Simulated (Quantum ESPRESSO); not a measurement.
# Monolayer CdCl2: surface electronic structure, part 4 of 8

Wanted: the bands by layer, the work function or ionisation potential, and valence spectra of monolayer CdCl2. Spin–orbit coupling is left out of the bands unless a step names it.

Quantum ESPRESSO 7.5; DFT, PBEsol, plane waves, ultrasoft GBRV pseudopotentials, scalar-relativistic.

So far, gap on the k-mesh (eV): step 2 (the crystal that the slab is cut from) 2.90.

### 6. Projected DOS and spectra

projwfc.x splits the states by atom and shell, which the spectra need, since each shell has its own cross section.

projwfc.in

```
&projwfc
  prefix = 'pes'
  outdir = './tmp'
  filpdos = 'pes'
  ngauss = 0
  degauss = 0.00882
  DeltaE = 0.05
  Emin = -32.61
  Emax = 9.39
/
```

On the command line:

```sh
$ OMP_NUM_THREADS=1 mpirun -n 4 projwfc.x -in projwfc.in > projwfc.out
```

Log:

```text
[banner, memory and clock lines left out]
Program PROJWFC v.7.5 starts

          URL

     ./tmp/pes.save/

     IMPORTANT: XC functional enforced from input :
     Exchange-correlation= PBESOL
                           (   1   4  10   8   0   0   0)
     Any further DFT definition will be discarded
     Please, verify this is what you really want

     Check: negative core charge=   -0.000001

     negative rho (up, down):  4.946E-02 0.000E+00

     Gaussian broadening (read from input): ngauss,degauss=   0    0.008820

     Calling projwave ....
     one sub-group per band group will be used

     linear algebra parallelized on   4 procs

  Problem Sizes
  natomwfc =           17
  nx       =            9
  nbnd     =           21
  nkstot   =           15
  npwx     =         1975
  nkb      =           54

     Atomic states used for projection
     (read from pseudopotential files):

     state #   1: atom   1 (Cl ), wfc  1 (l=0 m= 1)
     state #   2: atom   1 (Cl ), wfc  2 (l=1 m= 1)
     state #   3: atom   1 (Cl ), wfc  2 (l=1 m= 2)
     state #   4: atom   1 (Cl ), wfc  2 (l=1 m= 3)
     state #   5: atom   2 (Cd ), wfc  1 (l=2 m= 1)
     state #   6: atom   2 (Cd ), wfc  1 (l=2 m= 2)
     state #   7: atom   2 (Cd ), wfc  1 (l=2 m= 3)
     state #   8: atom   2 (Cd ), wfc  1 (l=2 m= 4)
     state #   9: atom   2 (Cd ), wfc  1 (l=2 m= 5)
     state #  10: atom   2 (Cd ), wfc  2 (l=0 m= 1)
     state #  11: atom   2 (Cd ), wfc  3 (l=1 m= 1)
     state #  12: atom   2 (Cd ), wfc  3 (l=1 m= 2)
     state #  13: atom   2 (Cd ), wfc  3 (l=1 m= 3)
     state #  14: atom   3 (Cl ), wfc  1 (l=0 m= 1)
     state #  15: atom   3 (Cl ), wfc  2 (l=1 m= 1)
     state #  16: atom   3 (Cl ), wfc  2 (l=1 m= 2)
     state #  17: atom   3 (Cl ), wfc  2 (l=1 m= 3)

 k =   0.0000000000  0.0000000000  0.0000000000
==== e(   1) =   -18.21836 eV ====
     psi = 0.429*[#   1]+0.429*[#  14]+0.137*[#  10]+0.002*[#   2]+0.002*[#  15]

    |psi|^2 = 0.999
==== e(   2) =   -17.99477 eV ====
     psi = 0.412*[#   1]+0.412*[#  14]+0.142*[#  11]+0.030*[#   8]+0.001*[#   2]
          +0.001*[#  15]
    |psi|^2 = 0.999
==== e(   3) =   -11.39410 eV ====
     psi = 0.455*[#   6]+0.455*[#   7]+0.040*[#   4]+0.040*[#  16]+0.003*[#   3]
          +0.003*[#  17]
    |psi|^2 = 0.998
==== e(   4) =   -11.39410 eV ====
     psi = 0.455*[#   6]+0.455*[#   7]+0.040*[#   4]+0.040*[#  16]+0.003*[#   3]
          +0.003*[#  17]
    |psi|^2 = 0.998
==== e(   5) =   -11.18464 eV ====
     psi = 0.898*[#   8]+0.032*[#   2]+0.032*[#  15]+0.013*[#  11]+0.011*[#   1]
          +0.011*[#  14]
    |psi|^2 = 0.998
==== e(   6) =   -11.12920 eV ====
     psi = 0.960*[#   5]+0.016*[#   2]+0.016*[#  15]+0.005*[#  10]
    |psi|^2 = 0.997
==== e(   7) =   -10.88232 eV ====
     psi = 0.999*[#   9]
    |psi|^2 = 0.999
==== e(   8) =    -7.40061 eV ====
     psi = 0.348*[#   2]+0.348*[#  15]+0.205*[#  10]+0.036*[#   5]+0.030*[#   1]
          +0.030*[#  14]
    |psi|^2 = 0.997
==== e(   9) =    -5.82738 eV ====
     psi = 0.277*[#   4]+0.277*[#  16]+0.154*[#   3]+0.154*[#  17]+0.050*[#  12]
          +0.050*[#  13]+0.018*[#   6]+0.018*[#   7]
    |psi|^2 = 0.999
==== e(  10) =    -5.82738 eV ====
     psi = 0.277*[#   4]+0.277*[#  16]+0.154*[#   3]+0.154*[#  17]+0.050*[#  12]
          +0.050*[#  13]+0.018*[#   6]+0.018*[#   7]
    |psi|^2 = 0.999
==== e(  11) =    -5.32680 eV ====
     psi = 0.465*[#   2]+0.465*[#  15]+0.067*[#   8]
    |psi|^2 = 0.998
==== e(  12) =    -4.86631 eV ====
     psi = 0.326*[#   3]+0.326*[#  17]+0.148*[#   4]+0.148*[#  16]+0.025*[#   6]
          +0.025*[#   7]
    |psi|^2 = 0.999
==== e(  13) =    -4.86631 eV ====
     psi = 0.326*[#   3]+0.326*[#  17]+0.148*[#   4]+0.148*[#  16]+0.025*[#   6]
          +0.025*[#   7]
    |psi|^2 = 0.999
==== e(  14) =    -1.18919 eV ====
     psi = 0.631*[#  10]+0.124*[#   2]+0.124*[#  15]+0.039*[#   1]+0.039*[#  14]

    |psi|^2 = 0.958
==== e(  15) =     1.12208 eV ====
     psi = 0.785*[#  11]+0.071*[#   1]+0.071*[#  14]+0.003*[#   8]
    |psi|^2 = 0.930
==== e(  16) =     2.53414 eV ====
     psi = 0.005*[#  10]+0.001*[#   2]+0.001*[#  15]
    |psi|^2 = 0.008
[...]
psi = 0.006*[#  10]+0.002*[#   2]+0.002*[#  15]
[...]
psi = 0.008*[#  11]
[...]
psi = 0.377*[#  12]+0.377*[#  13]+0.032*[#   4]+0.032*[#  16]+0.015*[#   3]
          +0.015*[#  17]
[...]
k =   0.0000000000  0.1250000000  0.0000000000
[...]
psi = 0.426*[#   1]+0.426*[#  14]+0.118*[#  10]+0.011*[#  12]+0.011*[#  13]
          +0.002*[#   2]+0.002*[#  15]+0.001*[#   6]+0.001*[#   7]
[...]
psi = 0.414*[#   1]+0.414*[#  14]+0.132*[#  11]+0.028*[#   8]+0.003*[#  12]
          +0.003*[#  13]+0.001*[#   6]+0.001*[#   7]+0.001*[#   2]+0.001*[#  15]

[...]
psi = 0.456*[#   6]+0.456*[#   7]+0.040*[#   4]+0.040*[#  16]+0.002*[#   3]
          +0.002*[#  17]
[...]
psi = 0.376*[#   6]+0.376*[#   7]+0.125*[#   8]+0.036*[#   4]+0.036*[#  16]
          +0.035*[#   5]+0.003*[#   2]+0.003*[#   3]+0.003*[#  15]+0.003*[#  17]
          +0.002*[#  10]
[...]
+0.029*[#  15]+0.011*[#  11]+0.011*[#   1]+0.011*[#  14]+0.002*[#   4]
          +0.002*[#  16]+0.001*[#  10]
[...]
+0.006*[#   7]+0.004*[#  10]
[...]
psi = 0.996*[#   9]+0.001*[#   3]+0.001*[#  17]
[...]
+0.028*[#   4]+0.028*[#  16]+0.026*[#   5]+0.003*[#   6]+0.003*[#   7]

[...]
+0.054*[#  13]+0.041*[#   2]+0.041*[#  15]+0.017*[#  11]+0.017*[#   6]
          +0.017*[#   7]+0.005*[#   5]+0.003*[#  10]+0.001*[#   8]+0.001*[#   1]
          +0.001*[#  14]
[...]
+0.048*[#  13]+0.020*[#   6]+0.020*[#   7]
[...]
+0.003*[#   3]+0.003*[#  17]+0.003*[#  11]
[...]
+0.043*[#  15]+0.022*[#   6]+0.022*[#   7]+0.002*[#  10]+0.001*[#   5]
          +0.001*[#   8]+0.001*[#  11]
[...]
+0.023*[#   7]+0.001*[#   9]
[...]
+0.017*[#  12]+0.017*[#  13]+0.012*[#   4]+0.012*[#  16]+0.003*[#  11]
          +0.003*[#   3]+0.003*[#  17]
[...]
+0.003*[#   8]+0.001*[#  10]
[...]
+0.001*[#   3]+0.001*[#  17]+0.001*[#  11]
[...]
+0.004*[#   3]+0.004*[#  17]+0.001*[#   2]+0.001*[#  15]
[...]
+0.007*[#  17]+0.005*[#  10]+0.003*[#   1]+0.003*[#  14]+0.001*[#   2]
          +0.001*[#  15]
[...]
psi = 0.003*[#  12]+0.003*[#  13]+0.001*[#   2]+0.001*[#  15]
[...]
psi = 0.010*[#  11]+0.004*[#  10]
[...]
k =   0.1250000000  0.1250000000  0.0000000000
[...]
+0.002*[#   6]+0.002*[#   7]+0.002*[#   2]+0.002*[#  15]
[...]
+0.002*[#   3]+0.002*[#  17]+0.001*[#   2]+0.001*[#  15]
[...]
+0.004*[#  10]+0.003*[#   9]+0.001*[#  12]+0.001*[#  13]
[...]
psi = 0.990*[#   9]+0.002*[#   5]+0.002*[#   3]+0.002*[#  17]
[...]
+0.002*[#  12]+0.002*[#  13]
[...]
+0.021*[#   7]+0.002*[#   8]
[...]
+0.010*[#   5]+0.006*[#  10]+0.002*[#   9]
[...]
k =   0.1250000000  0.2500000000  0.0000000000
[...]
+0.002*[#  17]+0.002*[#   1]+0.002*[#  14]
[...]
+0.003*[#   5]+0.002*[#  12]+0.002*[#  13]
[...]
+0.001*[#   3]+0.001*[#  15]+0.001*[#  17]
[...]
k =   0.1250000000  0.3750000000  0.0000000000
[...]
k =   0.1250000000 -0.5000000000  0.0000000000
[...]
psi = 0.490*[#   3]+0.490*[#  17]+0.015*[#   9]
[...]
psi = 0.007*[#  12]+0.007*[#  13]
[...]
psi = 0.015*[#  12]+0.015*[#  13]+0.003*[#  11]
[...]
k =   0.2500000000  0.2500000000  0.0000000000
[...]
k =   0.2500000000  0.3750000000  0.0000000000
[...]
+0.020*[#   1]+0.020*[#  14]+0.002*[#   2]+0.002*[#  15]
[...]
psi = 0.007*[#  11]+0.006*[#  12]+0.006*[#  13]+0.003*[#  10]
[...]
k =   0.2500000000 -0.5000000000  0.0000000000
[...]
+0.004*[#  13]+0.003*[#   6]+0.003*[#   7]+0.002*[#   8]
[...]
+0.002*[#  14]+0.002*[#   2]+0.002*[#  15]+0.001*[#   5]
[...]
psi = 0.002*[#  12]+0.002*[#  13]+0.001*[#   3]+0.001*[#  17]
[...]
k =   0.3750000000  0.3750000000  0.0000000000
[...]
+0.015*[#   7]+0.013*[#  10]
[...]
+0.017*[#   1]+0.017*[#  14]+0.001*[#  12]+0.001*[#  13]
[...]
+0.001*[#  12]+0.001*[#  13]
[...]
+0.008*[#   3]+0.008*[#  17]
[...]
+0.004*[#   1]+0.004*[#  14]+0.002*[#   6]+0.002*[#   7]
[...]
+0.006*[#   7]+0.004*[#  12]+0.004*[#  13]+0.003*[#   8]
[...]
+0.002*[#  17]+0.001*[#   5]
[...]
+0.001*[#   2]+0.001*[#  15]
[...]
+0.002*[#   1]+0.002*[#  14]
[...]
psi = 0.002*[#  10]
[...]
psi = 0.009*[#  10]
[...]
k =   0.3750000000 -0.5000000000  0.0000000000
[...]
+0.015*[#   7]+0.011*[#  11]+0.007*[#  10]+0.002*[#   8]
[...]
+0.002*[#  14]
[...]
+0.013*[#  15]+0.007*[#   9]+0.003*[#  12]+0.003*[#  13]
[...]
+0.012*[#  14]+0.009*[#   2]+0.009*[#  15]+0.002*[#  12]+0.002*[#  13]

[...]
+0.021*[#  15]+0.005*[#  11]+0.004*[#   1]+0.004*[#  14]+0.003*[#   6]
[...]
+0.009*[#  13]+0.007*[#   6]+0.007*[#   7]+0.005*[#   2]+0.005*[#  15]
          +0.004*[#  10]
[...]
+0.063*[#  13]+0.009*[#   9]+0.007*[#   1]+0.007*[#  14]+0.005*[#   6]
          +0.005*[#   7]
[...]
+0.030*[#  16]+0.013*[#   8]+0.010*[#   6]+0.010*[#   7]+0.005*[#   5]
[...]
+0.005*[#   6]+0.005*[#   7]
[...]
+0.003*[#   7]+0.002*[#  12]+0.002*[#  13]
[...]
+0.017*[#   2]+0.017*[#  15]+0.007*[#   1]+0.007*[#  14]+0.001*[#   5]

[...]
+0.034*[#  14]+0.009*[#   3]+0.009*[#  17]+0.003*[#   6]+0.003*[#   7]

[...]
+0.022*[#   1]+0.022*[#  14]+0.017*[#   4]+0.017*[#  16]+0.010*[#  11]
          +0.003*[#   6]+0.003*[#   7]
[...]
+0.001*[#  15]
[...]
+0.001*[#   2]+0.001*[#  14]+0.001*[#  15]
[...]
psi = 0.002*[#  12]+0.002*[#  13]
[...]
psi = 0.052*[#  11]+0.017*[#  10]+0.007*[#   4]+0.007*[#  16]
[...]
k =  -0.5000000000 -0.5000000000  0.0000000000
[...]
+0.018*[#   7]
[...]
+0.018*[#   7]
[...]
psi = 0.954*[#   9]+0.022*[#   3]+0.022*[#  17]
[...]
psi = 0.947*[#   8]+0.023*[#   4]+0.023*[#  16]+0.004*[#  11]
[...]
psi = 0.939*[#   5]+0.025*[#   4]+0.025*[#  16]+0.010*[#  10]
[...]
psi = 0.466*[#   6]+0.466*[#   7]+0.016*[#   1]+0.016*[#  14]+0.014*[#   2]
          +0.014*[#  15]+0.003*[#  12]+0.003*[#  13]
[...]
psi = 0.466*[#   6]+0.466*[#   7]+0.016*[#   1]+0.016*[#  14]+0.014*[#   2]
          +0.014*[#  15]+0.003*[#  12]+0.003*[#  13]
[...]
psi = 0.323*[#   4]+0.323*[#  16]+0.289*[#  10]+0.059*[#   5]
[...]
psi = 0.383*[#   4]+0.383*[#  16]+0.181*[#  11]+0.049*[#   8]
[...]
psi = 0.422*[#   2]+0.422*[#  15]+0.059*[#  12]+0.059*[#  13]+0.011*[#   6]
          +0.011*[#   7]+0.007*[#   1]+0.007*[#  14]
[...]
psi = 0.422*[#   2]+0.422*[#  15]+0.059*[#  12]+0.059*[#  13]+0.011*[#   6]
          +0.011*[#   7]+0.007*[#   1]+0.007*[#  14]
[...]
psi = 0.475*[#   3]+0.475*[#  17]+0.045*[#   9]
[...]
psi = 0.499*[#   3]+0.499*[#  17]
[...]
==== e(  14) =     1.12467 eV ====
     psi = 0.627*[#  10]+0.146*[#   4]+0.146*[#  16]+0.002*[#   5]
    |psi|^2 = 0.920
==== e(  15) =     1.82411 eV ====
     psi = 0.336*[#  12]+0.336*[#  13]+0.054*[#   2]+0.054*[#  15]+0.033*[#   1]
          +0.033*[#  14]+0.004*[#   6]+0.004*[#   7]
    |psi|^2 = 0.852
==== e(  16) =     1.82411 eV ====
     psi = 0.336*[#  12]+0.336*[#  13]+0.054*[#   2]+0.054*[#  15]+0.033*[#   1]
          +0.033*[#  14]+0.004*[#   6]+0.004*[#   7]
    |psi|^2 = 0.852
==== e(  17) =     4.61067 eV ====
     psi = 0.002*[#   3]+0.002*[#  17]
    |psi|^2 = 0.006
==== e(  18) =     6.33757 eV ====
     psi = 0.003*[#  11]
    |psi|^2 = 0.004
==== e(  19) =     6.38276 eV ====
     psi = 0.019*[#  12]+0.019*[#  13]+0.005*[#   2]+0.005*[#  15]+0.002*[#   1]
          +0.002*[#  14]
    |psi|^2 = 0.053
==== e(  20) =     6.38278 eV ====
     psi = 0.019*[#  12]+0.019*[#  13]+0.005*[#   2]+0.005*[#  15]+0.002*[#   1]
          +0.002*[#  14]
    |psi|^2 = 0.053
==== e(  21) =     6.67963 eV ====
     psi = 0.046*[#  10]+0.004*[#   4]+0.004*[#  16]
    |psi|^2 = 0.053

Lowdin Charges:

     Atom #   1: total charge =   7.1295, s =  1.7999,
     Atom #   1: total charge =   7.1295, p =  5.3297, pz=  1.7643, px=  1.9196, py=  1.6458,
     Atom #   1: total charge =   7.1295, d =  0.0000, dz2=  0.0000, dxz=  0.0000, dyz=  0.0000, dx2-y2=  0.0000, dxy=  0.0000,
     Atom #   2: total charge =  11.6816, s =  0.6357,
     Atom #   2: total charge =  11.6816, p =  1.0811, pz=  0.3658, px=  0.3576, py=  0.3576,
     Atom #   2: total charge =  11.6816, d =  9.9648, dz2=  1.9954, dxz=  1.9903, dyz=  1.9903, dx2-y2=  1.9916, dxy=  1.9970,
     Atom #   3: total charge =   7.1295, s =  1.7999,
     Atom #   3: total charge =   7.1295, p =  5.3297, pz=  1.7643, px=  1.6458, py=  1.9196,
     Atom #   3: total charge =   7.1295, d =  0.0000, dz2=  0.0000, dxz=  0.0000, dyz=  0.0000, dx2-y2=  0.0000, dxy=  0.0000,
     Spilling Parameter:   0.0023
```

Run time: 1.1 s. Hardware: 4 MPI ranks of Arm Neoverse V1, shared host.

Numbers from this step:

```
zero of energy                                 : valence-band maximum
gap from the DOS mesh                          : 3.677 eV
share of occupied states in no projected shell : 0.0023 of the occupied states in the window
```

The DOS has structure finer than the step of the table below, so its rows give means over 1 eV, whole bins alone (the curve runs from -13.7 to 9.51 eV). Peaks (eV: height): total -13.1: 13.8, -6.1: 18.6, -0.7: 9.07, 9.1: 5.61; Cl 3p -3.2: 2.42, -1.8: 3.12, -0.7: 8.39, -0.2: 4.81; Cd 4d -6.1: 17.8; Cl 3s -13.1: 11.8; Cd 5p -13.1: 1.38, 7.2: 2.57, 7.6: 2.32, 8.1: 1.08.

Table of DOS by E, zero at the valence-band maximum; means over each step; values in states/eV/cell:

| E (eV) | total | Cl 3p | Cd 4d | Cl 3s | Cd 5p | Cd 5s |
| --- | --- | --- | --- | --- | --- | --- |
| -13 | 3.98 | 0.0104 | 0.102 | 3.40 | 0.360 | 0.112 |
| -12 | 0 | 0 | 0 | 0 | 0 | 0 |
| -11 | 0 | 0 | 0 | 0 | 0 | 0 |
| -10 | 0 | 0 | 0 | 0 | 0 | 0 |
| -9 | 0 | 0 | 0 | 0 | 0 | 0 |
| -8 | 0 | 0 | 0 | 0 | 0 | 0 |
| -7 | 1.17 | 0.0914 | 1.07 | 0.00191 | 0.00106 | 0.00225 |
| -6 | 8.84 | 0.358 | 8.33 | 0.0814 | 0.0277 | 0.0159 |
| -5 | 0 | 0 | 0 | 0 | 0 | 0 |
| -4 | 0.0521 | 0.0344 | 7.2e-4 | 6.6e-4 | 0.00321 | 0.0128 |
| -3 | 1.90 | 1.27 | 0.0505 | 0.0606 | 0.0507 | 0.461 |
| -2 | 1.87 | 1.46 | 0.0524 | 0.0236 | 0.318 | 0.0148 |
| -1 | 5.73 | 5.10 | 0.266 | 0.0195 | 0.313 | 0.0141 |
| 0 | 2.45 | 2.34 | 0.0930 | 0.00156 | 0.00617 | 0.00130 |
| 1 | 0 | 0 | 0 | 0 | 0 | 0 |
| 2 | 0 | 0 | 0 | 0 | 0 | 0 |
| 3 | 0.00125 | 3.1e-4 | 0 | 9.7e-5 | 0 | 7.9e-4 |
| 4 | 0.395 | 0.104 | 1.4e-4 | 0.0303 | 0.0219 | 0.226 |
| 5 | 1.11 | 0.295 | 3.3e-4 | 0.0659 | 0.0886 | 0.627 |
| 6 | 0.655 | 0.149 | 0.00121 | 0.0334 | 0.150 | 0.285 |
| 7 | 2.16 | 0.255 | 0.00845 | 0.135 | 1.33 | 0.0420 |
| 8 | 2.88 | 0.202 | 0.00606 | 0.0317 | 1.05 | 0.0699 |
| 9 | 3.83 | 0.0800 | 0.00207 | 0.0309 | 0.604 | 0.0240 |

This run's widths, added to any smearing of the DOS itself: Gaussian 0.2 eV, Lorentzian 0.2 eV plus 0.08 an eV of depth. The intensity by binding energy, zero at the valence-band maximum; values in % of the maximum within 13 eV:

| binding energy (eV) | 21.2 eV | 100 eV | 1486.7 eV | 5950 eV |
| --- | --- | --- | --- | --- |
| -1 | 2.32 | 2.44 | 0.738 | 0.779 |
| 0 | 41.0 | 40.9 | 7.48 | 6.43 |
| 1 | 74.7 | 74.8 | 14.6 | 13.7 |
| 2 | 25.5 | 25.9 | 5.67 | 6.51 |
| 3 | 18.1 | 19.7 | 5.87 | 10.6 |
| 4 | 3.79 | 4.69 | 3.90 | 4.66 |
| 5 | 3.63 | 5.95 | 10.7 | 11.0 |
| 6 | 23.8 | 41.9 | 88.1 | 88.3 |
| 7 | 7.59 | 13.0 | 25.7 | 25.9 |
| 8 | 1.60 | 3.01 | 5.26 | 5.70 |
| 9 | 0.709 | 1.75 | 2.42 | 3.10 |
| 10 | 0.414 | 1.72 | 1.73 | 2.90 |
| 11 | 0.277 | 2.67 | 1.96 | 4.41 |
| 12 | - | 7.07 | 4.27 | 11.6 |
| 13 | - | 26.1 | 14.8 | 42.8 |

Maxima picked by a test of local sharpness, so broad peaks and shoulders can be missing; peaks within 0.45 eV of a curve's cut are left out. Valence peaks, by row:

| photon energy (eV) | binding energy (eV) | height (% of the maximum within 13 eV) | main shell | its share (%) |
| --- | --- | --- | --- | --- |
| 21.2 | 6.212 | 27.59 | Cd 4d | 80.46 |
| 21.2 | 3.162 | 19.18 | Cl 3p | 96.95 |
| 21.2 | 0.6617 | 100 | Cl 3p | 98.72 |
| 100 | 13.11 | 26.97 | Cl 3s | 97.37 |
| 100 | 6.212 | 48.02 | Cd 4d | 86.44 |
| 100 | 3.162 | 20.71 | Cl 3p | 88.74 |
| 100 | 0.7117 | 100 | Cl 3p | 97.49 |
| 1487 | 13.11 | 15.31 | Cl 3s | 91.21 |
| 1487 | 6.212 | 100 | Cd 4d | 98.58 |
| 1487 | 3.212 | 6.268 | Cl 3p | 40.21 |
| 1487 | 0.7117 | 18.92 | Cl 3p | 71.17 |
| 5950 | 13.11 | 44.34 | Cl 3s | 94.72 |
| 5950 | 6.212 | 100 | Cd 4d | 97.23 |
| 5950 | 3.162 | 11.35 | Cd 5s | 49.79 |
| 5950 | 0.7117 | 16.75 | Cl 3p | 62.2 |

Shapes are the site's partial DOS without matrix elements, which overweights lines from ligand s bands. The intensity by emission energy less the core level's binding energy, zero at the valence-band maximum; read off at these points; values in % of the unpolarised maximum:

| emission energy less the core level's binding energy (eV) | Cl K-beta | Cl K-beta, E along x | Cl K-beta, E along y | Cl K-beta, E along z | Cl L2,3 |
| --- | --- | --- | --- | --- | --- |
| -13.50 | 0.274 | 0.222 | 0.222 | 0.377 | 72.9 |
| -13.00 | 0.343 | 0.280 | 0.280 | 0.469 | 97.1 |
| -12.50 | 0.345 | 0.301 | 0.301 | 0.432 | 55.6 |
| -12.00 | 0.351 | 0.327 | 0.327 | 0.399 | 25.2 |
| -11.50 | 0.375 | 0.362 | 0.362 | 0.401 | 13.1 |
| -11.00 | 0.415 | 0.408 | 0.408 | 0.428 | 7.91 |
| -10.50 | 0.469 | 0.467 | 0.467 | 0.473 | 5.27 |
| -10.00 | 0.542 | 0.545 | 0.545 | 0.537 | 3.76 |
| -9.50 | 0.641 | 0.649 | 0.649 | 0.625 | 2.82 |
| -9.00 | 0.781 | 0.797 | 0.797 | 0.748 | 2.21 |
| -8.50 | 0.994 | 1.03 | 1.03 | 0.930 | 1.80 |
| -8.00 | 1.36 | 1.42 | 1.42 | 1.23 | 1.54 |
| -7.50 | 2.10 | 2.25 | 2.25 | 1.79 | 1.43 |
| -7.00 | 3.76 | 4.12 | 4.12 | 3.03 | 1.67 |
| -6.50 | 6.04 | 6.45 | 6.45 | 5.23 | 3.15 |
| -6.00 | 5.85 | 5.76 | 5.76 | 6.03 | 4.41 |
| -5.50 | 4.21 | 4.04 | 4.04 | 4.55 | 2.11 |
| -5.00 | 3.83 | 3.77 | 3.77 | 3.95 | 1.04 |
| -4.50 | 4.92 | 4.94 | 4.94 | 4.87 | 0.788 |
| -4.00 | 8.53 | 8.78 | 8.78 | 8.02 | 0.833 |
| -3.50 | 17.1 | 17.5 | 17.5 | 16.1 | 1.80 |
| -3.00 | 23.6 | 22.0 | 22.0 | 26.8 | 3.39 |
| -2.50 | 25.7 | 22.5 | 22.5 | 32.0 | 2.65 |
| -2.00 | 39.0 | 37.1 | 37.1 | 42.8 | 1.91 |
| -1.50 | 60.6 | 58.6 | 58.6 | 64.7 | 1.95 |
| -1.00 | 89.8 | 86.6 | 86.6 | 96.3 | 1.50 |
| -0.79 | 98.8 | 95.7 | 95.7 | 105 | 1.25 |
| -0.69 | 99.9 | 97.5 | 97.5 | 105 | 1.10 |
| -0.50 | 95.3 | 95.7 | 95.7 | 94.5 | 0.820 |
| 0.00 | 56.5 | 64.0 | 64.0 | 41.5 | 0.378 |
| 0.50 | 21.3 | 24.3 | 24.3 | 15.2 | 0.255 |
| 1.00 | 9.19 | 10.0 | 10.0 | 7.57 | 0.222 |

Sums over each group's atoms; left-over states aren't shared out by site. Site centres, by row:

| group | element | shell | occupied states | centre of occupied part (eV) | centre up to the window's top (eV) |
| --- | --- | --- | --- | --- | --- |
| layer 1 | Cl | 3s | 1.8 | -12.65 | -11.04 |
| layer 1 | Cl | 3p | 5.33 | -1.372 | -0.6553 |
| layer 2 | Cd | 4d | 9.968 | -6.055 | -6.03 |
| layer 2 | Cd | 5s | 0.6356 | -4.921 | 1.908 |
| layer 2 | Cd | 5p | 1.081 | -5.539 | 4.377 |
| layer 3 | Cl | 3s | 1.8 | -12.65 | -11.04 |
| layer 3 | Cl | 3p | 5.33 | -1.372 | -0.6553 |

[end of part 4 of 8]

[Logs are printed without paths, hosts, clocks, repeated set-up lines and the standing remarks that a program may print on its own settings, such as how far it seeks lower states.]

[Hosts, paths, dates, database ids (printed as entryN), source tags and the programs' standing remarks are cut or masked in the printed files.]

[Maps of the electrostatic potential energy from the unnamed code leave out the sawtooth potential of an applied field or a dipole correction, so their vacuum need not be flat; work functions include it.]
